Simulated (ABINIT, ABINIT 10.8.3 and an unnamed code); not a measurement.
## Al3GaN4 (P-43m): one GW calculation in two programs

At matched settings, how closely do two programs agree for Al3GaN4 (P-43m)?

Program: ABINIT 10.8.3 and the unnamed code. Level of theory: PBEsol and many-body steps on it, plane waves. Results are calculated unless marked as measured.

**1. The starting structure**

The structure is cubic, space group P-43m (No. 215). The conventional cell has a = 4.401 Å, b = 4.401 Å, c = 4.401 Å, α = 90.00°, β = 90.00°, γ = 90.00°. Nearest to Al lie 4 N at 1.89 Å. Nearest to Ga lie 4 N at 1.95 Å. Nearest to N lie 3 Al at 1.89 Å and 1 Ga at 1.95 Å. Farther neighbours and most contacts between anions are not listed.

The cell and positions are those that the Materials Project relaxed with its own functionals (PBE, PBE+U or r2SCAN), kept fixed.

**2. Empty states on the mesh, 2×2×2 mesh, 179 bands**

This step: ABINIT 10.8.3; DFT, PBEsol, plane waves, norm-conserving pseudopotentials.

The sums over transitions need many empty states on a uniform mesh; this step solves for them.

Contents of run.abi:

```
acell 3*1.0 Angstrom
rprim 
  4.401438530000 0.000000000000 0.000000000000
  0.000000000000 4.401438530000 0.000000000000
  0.000000000000 0.000000000000 4.401438530000
ntypat 3
znucl 13 31 7
natom 8
typat 1 1 1 2 3 3 3 3
xred 
  0.500000000000 0.500000000000 0.000000000000
  0.500000000000 0.000000000000 0.500000000000
  0.000000000000 0.500000000000 0.500000000000
  0.000000000000 0.000000000000 0.000000000000
  0.744163430000 0.744163430000 0.255836570000
  0.744163430000 0.255836570000 0.744163430000
  0.255836570000 0.744163430000 0.744163430000
  0.255836570000 0.255836570000 0.255836570000
pp_dirpath "pseudos"
pseudos "Al.upf, Ga.upf, N.upf"
ecut 45
ngkpt 2 2 2
nshiftk 1
shiftk 0 0 0
kptopt 1
chksymbreak 0
iscf -2
irdden 1
istwfk *1
nband 179
nbdbuf 16
tolwfr 1e-09
nstep 60
prtvol 0
indata_prefix "in"
outdata_prefix "out"
tmpdata_prefix "tmp"
```

The run is started by

```console
$ OMP_NUM_THREADS=1 mpirun -n 4 abinit run.abi > log
```

Numbers of over 12 decimals in the logs are rounded to 6 here.

The log of the run:

```text
.Version 10.8.3 of ABINIT. v10.8.2 released Aug 2026.

 Symmetries : space group P-4 3 m (#215); Bravais cP (primitive cubic)
[... echo of the input left out ...]
== DATASET  1 ==================================================================
-   mpi_nproc: 4, omp_nthreads: 1 (-1 if OMP is not activated)

--- !DatasetInfo
iteration_state: {dtset: 1, }
dimensions: {natom: 8, nkpt: 4, mband: 179, nsppol: 1, nspinor: 1, nspden: 1, mpw: 8340, }
cutoff_energies: {ecut:  45.0, pawecutdg:  -1.0, }
[...]
2.69637    2.69637    2.76858    2.78733    2.78733    2.81665    2.81665    2.85854
   2.85854    2.85854    2.89995    2.89995    2.89995    2.93045    2.93046    2.93051
   2.96910    2.98005    2.98206
 prteigrs : prtvol=0 or 1, do not print more k-points.

== END DATASET(S) ==============================================================
================================================================================

 -outvars: echo values of variables after computation  --------
            nband         179
             nkpt           4
          spgroup         215
 [... the other variables as echoed above ...]

 Calculation completed.
```

Run time: 54 s. Hardware: 4 MPI ranks of Arm Neoverse V2, shared host; peak memory 0.46 GiB; 3.6 min of CPU time.

Numbers from this step:

* gap: 3.332 eV
* k of the valence top: 0, 0, 0
* k of the conduction bottom: 0, 0, 0
* least direct gap: 3.332 eV
* k points computed: 4
* lowest point of the top converged band, above the valence top: 69.2375 eV

On this mesh the gap is 3.332 eV.

The density comes from a self-consistent run that is not shown.

**3. Screening, 2×2×2 mesh, 81 bands, screening to 114.3 eV**

The RPA dielectric matrix is built and inverted for each q.

This step: RPA screening on PBEsol, plane waves, norm-conserving pseudopotentials.

Edit run.abi of step 2 so:

```diff
@@ -26,10 +26,11 @@
 chksymbreak 0
-iscf -2
-irdden 1
 istwfk *1
-nband 179
-nbdbuf 16
-tolwfr 1e-09
-nstep 60
-prtvol 0
+occopt 1
+irdwfk 1
+optdriver 3
+nband 81
+ecuteps 4.2
+inclvkb 2
+awtr 1
+symchi 1
 indata_prefix "in"
```

The log of the run:

```text
.Version 10.8.3 of ABINIT. v10.8.2 released Aug 2026.

 Symmetries : space group P-4 3 m (#215); Bravais cP (primitive cubic)
[... echo of the input left out ...]
== DATASET  1 ==================================================================
-   mpi_nproc: 4, omp_nthreads: 1 (-1 if OMP is not activated)

--- !DatasetInfo
iteration_state: {dtset: 1, }
dimensions: {natom: 8, nkpt: 4, mband: 81, nsppol: 1, nspinor: 1, nspden: 1, mpw: 8340, }
cutoff_energies: {ecut:  45.0, pawecutdg:  -1.0, }
electrons: {nelect:   5.00000000E+01, charge:   0.00000000E+00, occopt:   1.00000000E+00, tsmear:   1.00000000E-02, }

 SCREENING: Calculation of the susceptibility and dielectric matrices

 Based on a program developped by R.W. Godby, V. Olevano, G. Onida, and L. Reining.
 Incorporated in ABINIT by V. Olevano, G.-M. Rignanese, and M. Torrent.
.Using double precision arithmetic ; gwpc =  8

[... cell and pseudopotentials left out ...]
--------------------------------------------------------------------------------

 ==== K-mesh for the wavefunctions ====
 Number of points in the irreducible wedge :     4
[... list of points left out ...]
 Together with 24 symmetry operations and time-reversal symmetry
 yields     8 points in the full Brillouin Zone.

 ==== Q-mesh for the screening function ====
 Number of points in the irreducible wedge :     4
[... list of points left out ...]
 Together with 24 symmetry operations and time-reversal symmetry
 yields     8 points in the full Brillouin Zone.

 setmesh: FFT mesh size selected  =    36x   36x   36
          total number of points  =        46656

 vcoul_init : cutoff-mode = AUXILIARY_FUNCTION
 q-points for optical limit:   1
     1)      0.000010    0.000020    0.000030

- screening: taking advantage of time-reversal symmetry
- Maximum band index for partially occupied states nbvw = 25
- Remaining bands to be divided among processors   nbcw = 56
- Number of bands treated by each node ~14

 Number of electrons calculated from density =   50.0000; Expected =   50.0000
 average of density, n =  0.086894
 r_s =    1.4006
 omega_plasma =   28.4348 [eV]

 calculating chi0 at frequencies [eV] :
  1    0.000000E+00    0.000000E+00
  2    0.000000E+00    2.843481E+01

--------------------------------------------------------------------------------
  q-point number  1        q = ( 0.000000, 0.000000, 0.000000) [r.l.u.]
--------------------------------------------------------------------------------
[... chi0 elements left out ...]
 For q-point:  0.000010 0.000020 0.000030
  dielectric constant =   5.7305
  dielectric constant without local fields =   6.2102

  Average fulfillment of the sum rule on Im[epsilon] for q-point    1 :     35.54  [%]
[... wings left out ...]
  q-point number  2        q = ( 0.500000, 0.000000, 0.000000) [r.l.u.]
--------------------------------------------------------------------------------
[... chi0 elements left out ...]
  Average fulfillment of the sum rule on Im[epsilon] for q-point    2 :     42.59  [%]

 [... 2 further q-points ...]
```

Wall time 16 s (4 MPI ranks); peak memory 1.1 GiB; 63 s of CPU time.

This step gave:

```yaml
eps_infinity_with_local_fields_on_this_mesh_along_the_program_s_q_direction: 5.731
the_same_without_local_fields: 6.210
plasma_frequency: 28.43 eV
plane_waves_in_the_screening_matrix: 251
```

Local fields lower ε∞ by 8 %. On a Γ-centred mesh this coarse the value itself is usually too large, while a short band sum pulls it down.

**4. ABINIT, norm-conserving, Godby-Needs plasmon pole**

The self-energy is evaluated for the states that the input lists, and the levels follow from it, in one-shot runs by the linearised quasiparticle equation.

This step: G0W0 on PBEsol, plane waves, norm-conserving pseudopotentials.

Edit run.abi of step 3 so:

```diff
@@ -29,8 +29,15 @@
 irdwfk 1
-optdriver 3
+optdriver 4
 nband 81
+gwcalctyp 0
+ecutsigx 45
+symsigma 1
+nkptgw 1
+kptgw 
+  0.0000000000 0.0000000000 0.0000000000
+bdgw 
+  23 28
 ecuteps 4.2
-inclvkb 2
-awtr 1
-symchi 1
+irdscr 1
+ppmodel 1
 indata_prefix "in"
```

The log of the run:

```text
.Version 10.8.3 of ABINIT. v10.8.2 released Aug 2026.

 Symmetries : space group P-4 3 m (#215); Bravais cP (primitive cubic)
[... echo of the input left out ...]
== DATASET  1 ==================================================================
-   mpi_nproc: 4, omp_nthreads: 1 (-1 if OMP is not activated)

--- !DatasetInfo
iteration_state: {dtset: 1, }
dimensions: {natom: 8, nkpt: 4, mband: 81, nsppol: 1, nspinor: 1, nspden: 1, mpw: 8340, }
cutoff_energies: {ecut:  45.0, pawecutdg:  -1.0, }
electrons: {nelect:   5.00000000E+01, charge:   0.00000000E+00, occopt:   1.00000000E+00, tsmear:   1.00000000E-02, }

 SIGMA: Calculation of the GW corrections

 Based on a program developped by R.W. Godby, V. Olevano, G. Onida, and L. Reining.
 Incorporated in ABINIT by V. Olevano, G.-M. Rignanese, and M. Torrent.
.Using double precision arithmetic ; gwpc =  8

[... cell and pseudopotentials left out ...]
--------------------------------------------------------------------------------

 ==== K-mesh for the wavefunctions ====
 Number of points in the irreducible wedge :     4
[... list of points left out ...]
 Together with 24 symmetry operations and time-reversal symmetry
 yields     8 points in the full Brillouin Zone.

 ==== Q-mesh for screening function ====
 Number of points in the irreducible wedge :     4
[... list of points left out ...]
 Together with 24 symmetry operations and time-reversal symmetry
 yields     8 points in the full Brillouin Zone.

 vcoul_init : cutoff-mode = AUXILIARY_FUNCTION
 q-points for optical limit:   1
     1)      0.000010    0.000020    0.000030
 setmesh: FFT mesh size selected  =    54x   54x   54
          total number of points  =       157464

 Number of electrons calculated from density =   50.0000; Expected =   50.0000
 average of density, n =  0.086894
 r_s =    1.4006
 omega_plasma =   28.4348 [eV]

 === KS Band Gaps ===
  >>>> For spin  1
   Minimum direct gap =   3.3322 [eV], located at k-point      :   0.0000  0.0000  0.0000
   Fundamental gap    =   3.3322 [eV], Top of valence bands at :   0.0000  0.0000  0.0000
                                       Bottom of conduction at :   0.0000  0.0000  0.0000
 SIGMA fundamental parameters:
 PLASMON POLE MODEL  1
 number of plane-waves for SigmaX                 8289
 number of plane-waves for SigmaC and W            251
 number of plane-waves for wavefunctions          8289
 number of bands                                    81
 number of independent spin polarizations            1
 number of spinorial components                      1
 number of k-points in IBZ                           4
 number of q-points in IBZ                           4
 number of symmetry operations                      24
 number of k-points in BZ                            8
 number of q-points in BZ                            8
 number of frequencies for dSigma/dE                 9
 frequency step for dSigma/dE [eV]                0.25
 number of omega for Sigma on real axis              0
 max omega for Sigma on real axis  [eV]           0.00
 zcut for avoiding poles [eV]                     0.10

 EPSILON^-1 parameters (SCR file):
 dimension of the eps^-1 matrix on file            251
 dimension of the eps^-1 matrix used               251
 number of plane-waves for wavefunctions          8289
 number of bands                                    81
 number of q-points in IBZ                           4
 number of frequencies                               2
 number of real frequencies                          1
 number of imag frequencies                          1

 matrix elements of self-energy operator (all in [eV])

 Perturbative Calculation

--- !SelfEnergy_ee
iteration_state: {dtset: 1, }
kpoint     : [   0.000,    0.000,    0.000, ]
spin       : 1
KS_gap     :    3.332
QP_gap     :    4.273
Delta_QP_KS:    0.940
data: !SigmaeeData |
     Band     E0 <VxcDFT>   SigX SigC(E0)      Z dSigC/dE  Sig(E)    E-E0       E
       23   5.951 -17.109 -20.836   3.761   0.794  -0.259 -17.082   0.027   5.977
       24   5.951 -17.109 -20.836   3.761   0.794  -0.259 -17.082   0.027   5.977
       25   5.951 -17.109 -20.836   3.761   0.794  -0.259 -17.082   0.027   5.977
       26   9.283 -10.415  -5.888  -3.370   0.836  -0.196  -9.448   0.967  10.250
       27   9.283 -10.415  -5.888  -3.370   0.836  -0.196  -9.448   0.967  10.250
       28   9.283 -10.415  -5.888  -3.370   0.836  -0.196  -9.448   0.967  10.250

== END DATASET(S) ==============================================================
================================================================================

 -outvars: echo values of variables after computation  --------
           etotal      0.0000000000E+00
            nband          81
             nkpt           4
          spgroup         215
 [... the other variables as echoed above ...]

 Calculation completed.
```

The job ended after 4.8 s (4 MPI ranks; peak memory 0.9 GiB; 19 s of CPU time).

Numbers from this step:

| Property | Result |
| --- | --- |
| G0W0 gap on the points computed | 4.273 eV |
| starting gap on the mesh | 3.332 eV |
| k of the valence top | 0, 0, 0 |
| k of the conduction bottom | 0, 0, 0 |
| Z at the valence top | 0.794 |
| Z at the conduction bottom | 0.836 |
| least direct G0W0 gap on the computed points | 4.273 eV |

The gap on the mesh goes from 3.33 eV to 4.27 eV, a correction of +0.94 eV.

**5. Screening, 2×2×2 mesh, 81 bands, screening to 114.3 eV**

This step: RPA screening on PBEsol, plane waves, norm-conserving pseudopotentials.

Edit run.abi of step 4 so:

```diff
@@ -29,15 +29,14 @@
 irdwfk 1
-optdriver 4
+optdriver 3
 nband 81
-gwcalctyp 0
-ecutsigx 45
-symsigma 1
-nkptgw 1
-kptgw 
-  0.0000000000 0.0000000000 0.0000000000
-bdgw 
-  23 28
 ecuteps 4.2
-irdscr 1
-ppmodel 1
+inclvkb 2
+awtr 1
+symchi 1
+gwcalctyp 2
+nfreqre 16
+freqremax 40 eV
+nfreqim 8
+spmeth 1
+nomegasf 120
 indata_prefix "in"
```

The log of the run:

```text
.Version 10.8.3 of ABINIT. v10.8.2 released Aug 2026.

 Symmetries : space group P-4 3 m (#215); Bravais cP (primitive cubic)
[... echo of the input left out ...]
== DATASET  1 ==================================================================
-   mpi_nproc: 4, omp_nthreads: 1 (-1 if OMP is not activated)

--- !DatasetInfo
iteration_state: {dtset: 1, }
dimensions: {natom: 8, nkpt: 4, mband: 81, nsppol: 1, nspinor: 1, nspden: 1, mpw: 8340, }
cutoff_energies: {ecut:  45.0, pawecutdg:  -1.0, }
electrons: {nelect:   5.00000000E+01, charge:   0.00000000E+00, occopt:   1.00000000E+00, tsmear:   1.00000000E-02, }

 SCREENING: Calculation of the susceptibility and dielectric matrices

 Based on a program developped by R.W. Godby, V. Olevano, G. Onida, and L. Reining.
 Incorporated in ABINIT by V. Olevano, G.-M. Rignanese, and M. Torrent.
.Using double precision arithmetic ; gwpc =  8

[... cell and pseudopotentials left out ...]
--------------------------------------------------------------------------------

 ==== K-mesh for the wavefunctions ====
 Number of points in the irreducible wedge :     4
[... list of points left out ...]
 Together with 24 symmetry operations and time-reversal symmetry
 yields     8 points in the full Brillouin Zone.

 ==== Q-mesh for the screening function ====
 Number of points in the irreducible wedge :     4
[... list of points left out ...]
 Together with 24 symmetry operations and time-reversal symmetry
 yields     8 points in the full Brillouin Zone.

 setmesh: FFT mesh size selected  =    36x   36x   36
          total number of points  =        46656

 vcoul_init : cutoff-mode = AUXILIARY_FUNCTION
 q-points for optical limit:   1
     1)      0.000010    0.000020    0.000030

- screening: taking advantage of time-reversal symmetry
- Maximum band index for partially occupied states nbvw = 25
- Remaining bands to be divided among processors   nbcw = 56
- Number of bands treated by each node ~14

 Number of electrons calculated from density =   50.0000; Expected =   50.0000
 average of density, n =  0.086894
 r_s =    1.4006
 omega_plasma =   28.4348 [eV]

 calculating chi0 at frequencies [eV] :
  1    0.000000E+00    0.000000E+00
  2    2.666667E+00    0.000000E+00
  3    5.333333E+00    0.000000E+00
[...]
23    0.000000E+00    7.241851E+01
 24    0.000000E+00    1.019661E+02

--------------------------------------------------------------------------------
  q-point number  1        q = ( 0.000000, 0.000000, 0.000000) [r.l.u.]
--------------------------------------------------------------------------------
[... chi0 elements left out ...]
  [... further frequencies ...]

 No. of calculated frequencies >  15, stop printing
 For q-point:  0.000010 0.000020 0.000030
  dielectric constant =   5.8225
  dielectric constant without local fields =   6.3145

  Average fulfillment of the sum rule on Im[epsilon] for q-point    1 :     35.54  [%]
[... wings left out ...]
  q-point number  2        q = ( 0.500000, 0.000000, 0.000000) [r.l.u.]
--------------------------------------------------------------------------------
[... chi0 elements left out ...]
  [... further frequencies ...]

 No. of calculated frequencies >  15, stop printing
  Average fulfillment of the sum rule on Im[epsilon] for q-point    2 :     42.59  [%]

 [... 2 further q-points ...]
```

It took 19 s on 4 MPI ranks; peak memory 1.6 GiB.

This step gave:

| Property | Result |
| --- | --- |
| ε∞ with local fields, on this mesh, along the program's q direction | 5.822 |
| the same without local fields | 6.314 |
| plasma frequency | 28.43 eV |
| plane waves in the screening matrix | 251 |

(Continued in part 2 of 2.)

[Paths, hosts, dates, memory and timing lines, banners, echoed tables and standing remarks are left out of the program output.]

[Logs are printed without paths, hosts, clocks, repeated set-up lines and the standing remarks that a program may print on its own settings, such as how far it seeks lower states.]

[Runs of the session that timed out or met a known fault of the program may be left out.]

[Hosts, paths, dates, database ids (printed as entryN), source tags and the programs' standing remarks are cut or masked in the printed files.]

[G0W0 gaps are taken among the corrected bands and points alone; a level outside them can change the order at an edge.]

[Where the unnamed code stands beside ABINIT at settings called matched, ABINIT's density can come from a denser mesh and the files from another edition; pairs whose starting gaps differed by over 0.03 eV were left out, so agreement reads better than it is.]
